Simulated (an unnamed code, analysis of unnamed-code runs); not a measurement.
# Preparing LiCl (Fm-3m) as a host crystal

Before any defect goes in: LiCl (Fm-3m) at rest, and how it screens a charge.

Main program and level: unnamed code; plane-wave PAW DFT, LDA; relaxation of the host's cell and atoms, in the first sound run; inputs show where later runs differ.

This is a report of a sequence of runs, with most program output left out.

The structure was built from a prototype and need not be the compound's stable phase.

## Step 1: Set-up

The structure is cubic, space group Fm-3m (No. 225). The conventional cell has a = 5.066 Å, b = 5.066 Å, c = 5.066 Å, α = 90.00°, β = 90.00°, γ = 90.00°. Nearest to Li lie 6 Cl at 2.53 Å. Cl has 6 Li at 2.53 Å nearest. Farther neighbours and most contacts between anions are not listed.

## Step 2: Host cell relaxation

Lattice and positions are set free, within the symmetry that the program keeps.

cell/input.yaml

```yaml
crystal:
  lattice:
    - [0.0, 2.5331772, 2.5331772]
    - [2.5331772, 0.0, 2.5331772]
    - [2.5331772, 2.5331772, 0.0]
  atoms:
    - { symbol: Li, position: [0.0, 0.0, 0.0] }
    - { symbol: Cl, position: [0.5, 0.5, 0.5] }
basis:
  ecutwfc: 420
  xc_grid: 2
hamiltonian:
  xc: lda
kpoints:
  mp_grid: { grid: [9, 9, 9] }
scf:
  occupations: { method: fixed }
  max_iter: 100
relax:
  f_tol: 0.005
  max_steps: 60
  cell: {}
output:
  forces: true
  stress: true
checkpoint:
  write: "../cell.run"
  compress: false
  write_wavefunctions: false
  write_every: 100000
```

Launch:

```
$ dft run input.yaml --threads 4 --pin off --max-ram 7536MiB --backend cpu --events-out ev --progress --plain --runs-dir out
```

Elapsed: 1.4 s, on 4 threads of Arm Neoverse V2, shared host; peak memory 0.28 GiB; 2.9 s of CPU time.

The steps of the relaxation:

```tsv
step	energy less that of the first step (eV)	largest force component (eV/Å)	pressure (GPa)	volume (Å³)
1	0.0000	0.0000	-2.18	32.51
2	-0.0122	0.0000	-0.82	31.24
3	-0.0139	0.0000	0.10	30.52
4	-0.0139	0.0000	0.00	30.59
5*	-0.0138	0.0000	0.00	30.59
```

Relaxation steps marked * repeat the geometry before them on a plane-wave basis chosen anew for their cell, so energy and pressure can jump there.

Forces are held to the 48 operations that the run works with; a distortion that breaks them can't arise in this run.

```tsv
conventional cell, symmetrised	before	after	change
a (Å)	5.066	4.964	-2.0 %
b (Å)	5.066	4.964	-2.0 %
c (Å)	5.066	4.964	-2.0 %
volume (Å³/atom)	16.26	15.29	-5.9 %
```

Final coordinates:

```xyz
2
Lattice="0.0000 2.4822 2.4822 2.4822 0.0000 2.4822 2.4822 2.4822 0.0000" Properties=species:S:1:pos:R:3 pbc="T T T"
Li    0.0000    0.0000    0.0000
Cl    2.4822    2.4822    2.4822
```

Numbers from this step:

* pressure: -0.002728 GPa

The relaxation ends with a pressure of 0.00 GPa.

## Step 3: Dielectric tensors of the host

The response to a uniform electric field gives the electronic dielectric tensor.

This step: plane-wave PAW DFPT, PBEsol; dielectric tensors, Born charges and zone-centre modes of the host (unnamed code).

eps/input.yaml

```yaml
crystal:
  lattice:
    - [0.0, 2.4822446798, 2.4822446798]
    - [2.4822446798, 0.0, 2.4822446798]
    - [2.4822446798, 2.4822446798, 0.0]
  atoms:
    - { symbol: Li, position: [0.0, 0.0, 0.0] }
    - { symbol: Cl, position: [0.5, 0.5, 0.5] }
basis:
  ecutwfc: 420
hamiltonian:
  xc: pbesol
kpoints:
  mp_grid: { grid: [8, 8, 8] }
scf:
  occupations: { method: fixed }
  max_iter: 100
phonons:
  method: dfpt
  dielectric: true
  rigid_motions: translations
```

It took 1.6 s on 4 threads; peak memory 0.34 GiB; 5.6 s of CPU time.

Electronic dielectric tensor:

```
3.15 0.00 0.00
0.00 3.15 0.00
0.00 0.00 3.15
```

Static dielectric tensor:

```
9.36 0.00 0.00
0.00 9.36 0.00
0.00 0.00 9.36
```

The electronic dielectric tensor is isotropic, 3.15. The static dielectric tensor is isotropic, 9.36.

## Step 4: Primitive cell on a dense mesh

A dense mesh gives the host's converged energy, against which the supercell's sampling is tested.

This step: plane-wave PAW DFT, LDA; single point of the host's primitive cell on a dense mesh (unnamed code).

dense/input.yaml

```yaml
crystal:
  lattice:
    - [0.0, 2.4822446798, 2.4822446798]
    - [2.4822446798, 0.0, 2.4822446798]
    - [2.4822446798, 2.4822446798, 0.0]
  atoms:
    - { symbol: Li, position: [0.0, 0.0, 0.0] }
    - { symbol: Cl, position: [0.5, 0.5, 0.5] }
basis:
  ecutwfc: 420
  xc_grid: 2
hamiltonian:
  xc: lda
kpoints:
  mp_grid: { grid: [9, 9, 9] }
scf:
  occupations: { method: fermi_dirac, width: 0.01 }
  max_iter: 80
```

Run time: 0.74 s. Hardware: 4 threads; peak memory 0.25 GiB; 1.1 s of CPU time.

## Step 5: Self-consistent run

This step: plane-wave PAW DFT, LDA; single point of the defect-free supercell, a test of its k-points (unnamed code).

System of this step: LiCl (Fm-3m). The cell holds 64 atoms: 32 Li and 32 Cl. Its edges and angles: a = 9.929 Å, b = 9.929 Å, c = 9.929 Å, α = 90.0°, β = 90.0°, γ = 90.0°.

pristine.sampling/input.yaml

```yaml
crystal:
  lattice:
    - [9.9289787193, 0.0, 0.0]
    - [0.0, 9.9289787193, 0.0]
    - [0.0, 0.0, 9.9289787193]
  atoms:
    - { symbol: Li, position: [0.0, 0.0, 0.0] }
    - { symbol: Li, position: [0.0, 0.25, 0.25] }
    - { symbol: Li, position: [0.25, 0.0, 0.25] }
    - { symbol: Li, position: [0.25, 0.25, 0.0] }
    - { symbol: Cl, position: [0.0, 0.0, 0.25] }
    - { symbol: Cl, position: [0.0, 0.25, 0.0] }
    - { symbol: Cl, position: [0.25, 0.0, 0.0] }
    - { symbol: Cl, position: [0.25, 0.25, 0.25] }
[... 52 atom lines left out ...]
    - { symbol: Cl, position: [0.5, 0.5, 0.75] }
    - { symbol: Cl, position: [0.5, 0.75, 0.5] }
    - { symbol: Cl, position: [0.75, 0.5, 0.5] }
    - { symbol: Cl, position: [0.75, 0.75, 0.75] }
basis:
  ecutwfc: 420
  xc_grid: 2
hamiltonian:
  xc: lda
kpoints:
  mp_grid: { grid: [1, 1, 1] }
scf:
  occupations: { method: fermi_dirac, width: 0.01 }
  max_iter: 80
```

Wall time 2.5 s (4 threads); peak memory 0.86 GiB.

Numbers from this step:

| Item | Value |
| --- | --- |
| energy over dense mesh | 0.01123 eV/atom |

## Step 6: Summary of results

| Quantity | Value |
| --- | --- |
| primitive cell vectors, lengths | 3.510, 3.510, 3.510 Å |
| electronic dielectric constant | 3.15 |
| static dielectric constant | 9.36 |
| gap on the k-mesh of the response run (PBEsol) | 6.63 eV |
| energy an atom at the zone centre alone less that on the dense mesh | 0.011 eV |

**Reading.** Step 2: The cell shrank by 5.9 % in volume. The k-mesh can miss the band edges, so this gap is an upper bound at this level. All at zero temperature.

[Logs are printed without paths, hosts, clocks, repeated set-up lines and the standing remarks that a program may print on its own settings, such as how far it seeks lower states.]

[Hosts, paths, dates, database ids (printed as entryN), source tags and the programs' standing remarks are cut or masked in the printed files.]

[Runs of the host that timed out are not shown.]

[For some hosts the program warned that the k-mesh of the response run may be too coarse for force constants and the static dielectric constant; such warnings are not always shown.]
